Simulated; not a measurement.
# Na2MoO4 (Fd-3m):V_Na, thermodynamic levels from a 56-atom cell

Charge states of V_Na in Na2MoO4 (Fd-3m), set against the band edges. Model: a cell of 56 host atoms with 1 Na taken out.

Main program and level: unnamed code; place-levels on PBEsol runs: charge-transition levels and formation energies with image-charge correction and potential alignment at the atomic sites.

### 1. Set-up

The cell holds 55 atoms: 15 Na, 8 Mo and 32 O. Cell: a = 9.086 Å, b = 9.086 Å, c = 9.086 Å, α = 90.0°, β = 90.0°, γ = 90.0°. It derives from Na2MoO4 (space group Fd-3m). Nearest the centre at fractional (0.375, 0.625, 0.875): O24 at 2.39 Å, O33 at 2.39 Å, O43 at 2.39 Å, O53 at 2.39 Å, O49 at 2.39 Å, O29 at 2.39 Å, Na7 at 3.21 Å, Na4 at 3.21 Å.

Known beforehand: the electronic dielectric constant, 2.94, and the static one, 6.43, from a response run on this crystal (DFPT, PBEsol) at that run's own cell.

The cell's shortest repeat is 9.1 Å.

### 2. Charge states

Levels follow from differences of total energies between charge states, each relaxed by itself.

Each atom starts 0.05 Å or so off its site in a random direction: a symmetric start keeps its symmetry, and would miss off-centre moves and Jahn–Teller distortions. Forces are taken at one point at (¼, ¼, ¼). The cell holds 1 electron more than the neutral one, with a uniform background that keeps it neutral on the whole.

The sampling was tested on the host first: at the k-points planned (1x1x1 shifted 0.25 0.25 0.25) its energy lies 0.000 eV an atom from the dense-mesh value, under the bound of 0.02 eV set for this test; that bounds the host's error, not the defect's.

One state's input; the others differ in charge, spin, start and seed, and in occupations where the table says so.

qm1.relax/input.yaml reads:

```yaml
crystal:
  lattice:
    - [9.08573038, 0.0, 0.0]
    - [0.0, 9.08573038, 0.0]
    - [0.0, 0.0, 9.08573038]
  atoms:
    - { symbol: Na, position: [0.125, 0.125, 0.125] }
    - { symbol: Na, position: [0.125, 0.625, 0.625] }
    - { symbol: Na, position: [0.625, 0.125, 0.625] }
[... 1 atom line left out ...]
    - { symbol: Na, position: [0.125, 0.375, 0.375] }
[... 1 atom line left out ...]
    - { symbol: Na, position: [0.625, 0.375, 0.875] }
    - { symbol: Na, position: [0.625, 0.875, 0.375] }
[... 1 atom line left out ...]
    - { symbol: Na, position: [0.375, 0.875, 0.625] }
    - { symbol: Na, position: [0.875, 0.375, 0.625] }
[... 6 atom lines left out ...]
    - { symbol: Mo, position: [0.0, 0.5, 0.0] }
    - { symbol: Mo, position: [0.5, 0.0, 0.0] }
    - { symbol: Mo, position: [0.5, 0.5, 0.5] }
    - { symbol: Mo, position: [0.25, 0.25, 0.75] }
    - { symbol: Mo, position: [0.25, 0.75, 0.25] }
[... 1 atom line left out ...]
    - { symbol: Mo, position: [0.75, 0.75, 0.75] }
    - { symbol: O, position: [0.36275759, 0.36275759, 0.86275759] }
[... 4 atom lines left out ...]
    - { symbol: O, position: [0.38724241, 0.61275759, 0.61275759] }
[... 3 atom lines left out ...]
    - { symbol: O, position: [0.11275759, 0.61275759, 0.88724241] }
[... 9 atom lines left out ...]
    - { symbol: O, position: [0.63724241, 0.63724241, 0.86275759] }
    - { symbol: O, position: [0.13724241, 0.36275759, 0.63724241] }
[... 2 atom lines left out ...]
    - { symbol: O, position: [0.63724241, 0.86275759, 0.63724241] }
[... 1 atom line left out ...]
    - { symbol: O, position: [0.38724241, 0.88724241, 0.88724241] }
[... 3 atom lines left out ...]
    - { symbol: O, position: [0.36275759, 0.63724241, 0.13724241] }
[... 1 atom line left out ...]
    - { symbol: O, position: [0.86275759, 0.63724241, 0.63724241] }
  supercell: [1, 1, 1]
  defects: [{ vacancy: 13 }]
total_charge: -1
basis:
  ecutwfc: 420
  xc_grid: 2
hamiltonian:
  xc: pbesol
kpoints:
  mp_grid: { grid: [1, 1, 1], shift: [0.25, 0.25, 0.25] }
scf:
  occupations: { method: fixed }
  max_iter: 100
output:
  forces: true
  charged_corrections: { epsilon: 2.94, static_epsilon: 6.43 }
relax:
  f_tol: 0.02
  max_steps: 80
  random_displacement: { amplitude: 0.05, seed: 5384 }
checkpoint:
  write: "../qm1.relax.run"
  compress: false
  write_wavefunctions: true
  write_every: 100000
```

Command:

```
> dft run input.yaml --threads 4 --pin off --max-ram 7536MiB --backend cpu --events-out ev --progress --plain --runs-dir out
```

Defect states can disperse in a cell of this size, so the energy is taken again at a 2×2×2 shifted mesh, on the relaxed structure.

The run of this state that the levels use, under PBEsol:

qm1.point/input.yaml reads:

```yaml
crystal:
  checkpoint: "../qm1.relax.run"
  host: checkpoint
total_charge: -1
basis:
  ecutwfc: 420
  xc_grid: 2
hamiltonian:
  xc: pbesol
kpoints:
  mp_grid: { grid: [2, 2, 2], shift: [0.5, 0.5, 0.5] }
scf:
  occupations: { method: fermi_dirac, width: 0.01 }
  max_iter: 100
output:
  forces: true
  eigenvalues: true
  charged_corrections:
    epsilon: 2.94
    static_epsilon: 6.43
    defect_position: [0.375, 0.625, 0.875]
  eigenstates: { localisation: true }
  populations: true
  band_densities: [{ bands: [v1, v1] }, { bands: [c1, c1] }]
  write_density: true
  write_potential: true
  volumetric_format: npy
  elf: true
checkpoint:
  read: "../qm1.relax.run"
  write: "../qm1.point.run"
  compress: false
  write_wavefunctions: false
  write_every: 100000
```

Relaxations under PBEsol at one point at (¼, ¼, ¼); times on 4 threads of Arm Neoverse V1, shared host:

```tsv
charge	moment (μB)	occupations	outcome	steps	largest displacement against the far atoms (Å)	time
−1	0	fixed	converged	5	0.14	47 s
0	1	fixed	converged	6	0.15	4.4 min
+1	0	fixed	not converged	-	-	50 s
+1	0	fermi-dirac	converged	5	0.16	76 s
+1	2	fixed	converged	7	0.16	4.1 min
```

Single points under PBEsol at a 2×2×2 shifted mesh; times on 4 threads of Arm Neoverse V1, shared host:

```tsv
charge	moment (μB)	occupations	outcome	time
−1	0	fermi-dirac	converged	51 s
0	1	fermi-dirac	converged	3.1 min
+1	0	fermi-dirac	converged	71 s
+1	2	fermi-dirac	converged	3.1 min
```

Distances (Å) from the ideal centre to the nearest atoms after relaxation with PBEsol:

```tsv
charge	moment (μB)	1.	2.	3.	4.	5.	6.
−1	0	O 2.51	O 2.51	O 2.52	O 2.52	O 2.52	O 2.52
0	1	O 2.51	O 2.51	O 2.51	O 2.51	O 2.51	O 2.51
+1	0	O 2.50	O 2.51	O 2.51	O 2.51	O 2.51	O 2.52
+1	2	O 2.49	O 2.49	O 2.49	O 2.50	O 2.51	O 2.51
```

### 3. place-levels, PBEsol

A charged cell interacts with its images and the background, and its potential has another zero than the host's. place-levels removes the first by a point-charge model, screened by the static dielectric constant since the ions have relaxed around the charge, and the second by comparing potentials at atoms far from the defect.

The host is a run of the defect-free crystal in the same cutoffs, grids and k-points, so that basis and sampling errors cancel in part in the differences. Its band edges come from a run of the primitive cell that searches the zone for them. Chemical potentials are energies per atom of Na (bcc), run with the same functional and cutoff.

levels.point.yaml reads:

```yaml
host:
  run: host.point.run
  levels_from: { run: edges.point.run }
states: [qm1.point.run, q0_M1.point.run, qp1.point.run, qp1_M2.point.run]
geometry_from:
  qm1.point.run: qm1.relax.run
  q0_M1.point.run: q0_M1.relax.run
  qp1.point.run: qp1.relax_smeared.run
  qp1_M2.point.run: qp1_M2.relax.run
  host.point.run: host.relax.run
chemical_potentials:
  Na:
    energy: -1475.868162
    dataset: "<sha256 of the dataset>"
epsilon: 2.94
static_epsilon: 6.43
vertical:
  - { from: qm1.point.run, to: qm1.point_neutral.run }
  - { from: qp1.point.run, to: qp1.point_neutral.run }
  - { from: qp1_M2.point.run, to: qp1_M2.point_neutral.run }
```

Command:

```
> dft place-levels levels.point.yaml -- --threads 4 --pin off --max-ram 7536MiB
```

Numbers of over 12 decimals in the logs are rounded to 6 here.

Output:

```text
[... repeated set-up lines and file paths are left out, and long positions are rounded to six places ...]
(+1/0) 0.000 eV above the valence edge (-0.213 eV without the band-filling correction), 4.449 eV under the conduction edge
(0/-1) 0.240 eV above the valence edge, 4.208 eV under the conduction edge
formation energy of charge +1: +4.984 eV with the Fermi level at the valence edge
formation energy of charge 0: +4.984 eV with the Fermi level at the valence edge
formation energy of charge -1: +5.224 eV with the Fermi level at the valence edge
vertical -1 to 0: no energy, since no alignment is typed
  the change from vertical[0].from (qm1.point.run) to vertical[0].to (qm1.point_neutral.run): by its potential at epsilon 2.94 it stands at 0.374 0.625 0.875, with an rms radius of about 5.9 Å (3.4 3.4 3.4 Å across the planes of the cell's vectors); [...]
vertical +1 to 0: no energy, since no alignment is typed
  the change from vertical[1].from (qp1.point.run) to vertical[1].to (qp1.point_neutral.run): by its potential at epsilon 2.94 it stands at 0.876 0.116 0.369, with an rms radius of about 7.3 Å (4.2 4.2 4.2 Å across the planes of the cell's vectors); [...]
vertical +1 to 0: no energy, since no alignment is typed
  the change from vertical[2].from (qp1_M2.point.run) to vertical[2].to (qp1_M2.point_neutral.run): by its potential at epsilon 2.94 it stands at 0.376 0.626 0.875, with an rms radius of about 6.7 Å (3.8 4.0 3.8 Å across the planes of the cell's vectors); [...]
  edges by pbesol of host.levels_from (edges.point.run), its mesh sampled to repeats of 32.12 Å (the valence edge +0.044 eV and the conduction edge -0.058 eV from those of the host's own run), gap 4.449 eV; the host is sampled to repeats of 25.70 Å
  the defect's cells are sampled to repeats of 25.70 Å, like sampling
  charge +1: -79298.5533 eV with its correction of -0.064 eV, at epsilon 6.43, aligned at sites: -0.4141 eV, mean over 29 atomic sites at or beyond 4.54 Å from the defect at [0.3750, 0.6250, 0.8750], with +0.000000 for the charge's moments and without [...]
  states[3] (qp1_M2.point.run): levels filled in part (TS 0.015 eV): its energy is of no whole electron's
  charge 0: +0.000 eV for its dipole among its images, +0.000 omitted
  states[1] (q0_M1.point.run): levels filled in part (TS 0.016 eV): its energy is of no whole electron's
  charge -1: -79290.1943 eV with its correction of +0.463 eV, at epsilon 6.43, aligned at sites: -0.1131 eV, mean over 29 atomic sites at or beyond 4.54 Å from the defect at [0.3750, 0.6250, 0.8750], with +0.000000 for the charge's moments and without [...]
  charge +1: states[2] (qp1.point.run) stands 0.038 eV higher, with a moment of 0.00 μB against 2.00
  states[2] (qp1.point.run): levels filled in part (TS 0.039 eV): its energy is of no whole electron's
  of states[3] (qp1_M2.point.run): it parts from the run at its places by a charge that spreads by about 4 Å along one vector (1.6 Å or more is wide), by its potential at epsilon 2.94, taken for that of held ions (one typed too small widens it), where the [...]
  of states[0] (qm1.point.run): it parts from the run at its places by a charge that spreads by about 3.4 Å along one vector (1.6 Å or more is wide), by its potential at epsilon 2.94, taken for that of held ions (one typed too small widens it), where the cell [...]
  of states[2] (qp1.point.run): it parts from the run at its places by a charge that spreads by about 4.2 Å along one vector (1.6 Å or more is wide), by its potential at epsilon 2.94, taken for that of held ions (one typed too small widens it), where the cell [...]
  of vertical[0].from (qm1.point.run): it parts from the run at its places by a charge that spreads by about 3.4 Å along one vector (1.6 Å or more is wide), by its potential at epsilon 2.94, taken for that of held ions (one typed too small widens it), where [...]
  vertical[0].to (qm1.point_neutral.run): levels filled in part (TS 0.018 eV): its energy is of no whole electron's
  of vertical[0].to (qm1.point_neutral.run): seeded_moment_not_kept
  vertical[1].from (qp1.point.run): levels filled in part (TS 0.039 eV): its energy is of no whole electron's
  of vertical[1].from (qp1.point.run): it parts from the run at its places by a charge that spreads by about 4.2 Å along one vector (1.6 Å or more is wide), by its potential at epsilon 2.94, taken for that of held ions (one typed too small widens it), where [...]
  vertical[1].to (qp1.point_neutral.run): levels filled in part (TS 0.016 eV): its energy is of no whole electron's
  of vertical[1].to (qp1.point_neutral.run): seeded_moment_not_kept
  vertical[2].from (qp1_M2.point.run): levels filled in part (TS 0.015 eV): its energy is of no whole electron's
  of vertical[2].from (qp1_M2.point.run): it parts from the run at its places by a charge that spreads by about 4 Å along one vector (1.6 Å or more is wide), by its potential at epsilon 2.94, taken for that of held ions (one typed too small widens it), where [...]
  vertical[2].to (qp1_M2.point_neutral.run): levels filled in part (TS 0.014 eV): its energy is of no whole electron's
```

It took 0.47 s on 4 threads of Arm Neoverse V1, shared host.

Levels between the charges placed, in eV above the valence top:

```tsv
	gap (eV)	(+1/0)	(0/−1)
PBEsol	4.45	0.00	0.24
```

Corrections by state:

```tsv
charge	moment (μB)	image terms and alignment (eV)	band filling (eV)	ε used	over the lowest of its charge, as the program ranks them, band filling apart (eV)
+1	2.0	-0.064	-0.213	6.43	0.000
0	1.0	0.000	-	-	0.000
−1	0.0	0.463	-	6.43	0.000
+1	0.0	-0.079	-	6.43	0.038
```

The charged structures listed were also run neutral, and place-levels reads from each pair, by the potential or the spins, how wide the charge is by which they differ; that can be the carrier of either run.

```tsv
charge	rms radius (Å)	spread where it is widest against the cell (Å)	wide from (Å)	reading
+1	6.7	3.96	1.57	wide
−1	5.9	3.43	1.57	wide
```

The neutral runs of these pairs need not share the spin of the lowest neutral state, and very wide values only mean spread over the cell.

From the program's caveats on the states, each cut to its opening words:

- charge +1 (2 μB): it parts from the run at its places by a charge that spreads by about 4 Å along one vector (1.6 Å or more is wide), by its potential at epsilon 2.94, taken for [...]
- charge +1 (2 μB): a band-filling correction moves a carrier to the host's band edge, which changes its energy by -0.213 eV
- charge +1 (2 μB): the host's ions (past the first shell or, of a walk that freed a part, those that it held) aren't shown at rest: they stand up to 0.153 Å off their sites, 3.93 [...]
- charge −1: it parts from the run at its places by a charge that spreads by about 3.4 Å along one vector (1.6 Å or more is wide), by its potential at epsilon 2.94, taken [...]
- charge +1: it parts from the run at its places by a charge that spreads by about 4.2 Å along one vector (1.6 Å or more is wide), by its potential at epsilon 2.94, taken [...]

Chemical potentials of the elements' reference phases, run alike. Formation energies (elemental references), with the Fermi level at the valence top and at the conduction bottom (gap 4.45 eV):

```tsv
charge	at valence top (eV)	at conduction bottom (eV)	correction included (eV)
+1	4.98	9.43	-0.28
0	4.98	4.98	0.00
−1	5.22	0.78	0.46
```

| Fermi level (eV) | lowest formation energy (eV) |
| --- | --- |
| 0.00 | 4.98 |
| 0.40 | 4.82 |
| 0.81 | 4.42 |
| 1.21 | 4.01 |
| 1.62 | 3.61 |
| 2.02 | 3.20 |
| 2.43 | 2.80 |
| 2.83 | 2.39 |
| 3.24 | 1.99 |
| 3.64 | 1.58 |
| 4.04 | 1.18 |
| 4.45 | 0.78 |

### 4. Another choice

In this try the input is made faulty on purpose, to show what that does.

Another version of the file is tried.

levels.try0.yaml is levels.point.yaml with these lines changed:

```diff
+defect_position:
+  qm1.point.run: [0.625, 0.875, 0.125]
+  qp1.point.run: [0.625, 0.875, 0.125]
+  qp1_M2.point.run: [0.875, 0.125, 0.375]
```

Command:

```
> dft place-levels levels.try0.yaml -- --threads 4 --pin off --max-ram 7536MiB
```

Output:

```text
Error: states: the alignment at the far atoms does not stand for every charged run (states[0] (qm1.point.run): no potential alignment: what the cell's atoms and the host's sites leave over but for strayed atoms and the sites that these left (strays included: [...]
```

Elapsed: 0.45 s, on 4 threads of Arm Neoverse V1, shared host.

The change: the charge placed away from the defect.

The command refused this file.

### 5. What came out

* gap of the host: 4.45 eV (PBEsol)
* level (plus 1/0): 0.00 eV above the valence top (-0.21 eV above the valence top without the band-filling term)
* level (0/minus 1): 0.24 eV above the valence top
* lowest of the charges placed, just above the valence top (0.02 eV): 0
* lowest of the charges placed, just below the conduction bottom (0.02 eV): −1
* lowest formation energy at mid-gap of the charges run, elemental references: 3.00 eV

**Reading.** Of the charges placed (−1, 0 and +1), the lowest changes at 0.24 eV (0/−1) above the valence top, in a gap of 4.45 eV. (0/−1) lies nearer to a band edge than the share of the finite-size correction in it (0.46 eV), and that correction holds for a localised charge alone. Charges below −1 were not placed, so these runs say nothing of levels that involve them. States placed: +1 at 2 μB and 0 μB; 0 at 1 μB; −1 at 0 μB. Other spin states or structures, where not listed, weren't placed. The program finds carriers beyond a band edge of the host and adds a band-filling term at charge +1 (-0.21 eV); steps to such a charge show no bound level, and a defect level inside a band would be read the same way. Keep in mind: PBEsol makes the gap too small and tends to spread out bound carriers; where a gas molecule sets a chemical potential or the host's formation energy, its binding is uncorrected; force components of up to 0.15 eV/Å remain in a run at the final settings.

[Logs are printed without paths, hosts, clocks, repeated set-up lines and the standing remarks that a program may print on its own settings, such as how far it seeks lower states.]

[Hosts, paths, dates, database ids (printed as entryN), source tags and the programs' standing remarks are cut or masked in the printed files.]

[Where a table of states has a column of steps, it counts the stored structures, which are thinned; the runs took as many ionic steps or more.]

[A defect's name tells the site on which it was built; relaxed atoms can leave that site.]

[For some hosts the program warned that the k-mesh of the response run may be too coarse for force constants and the static dielectric constant; such warnings are not shown here.]
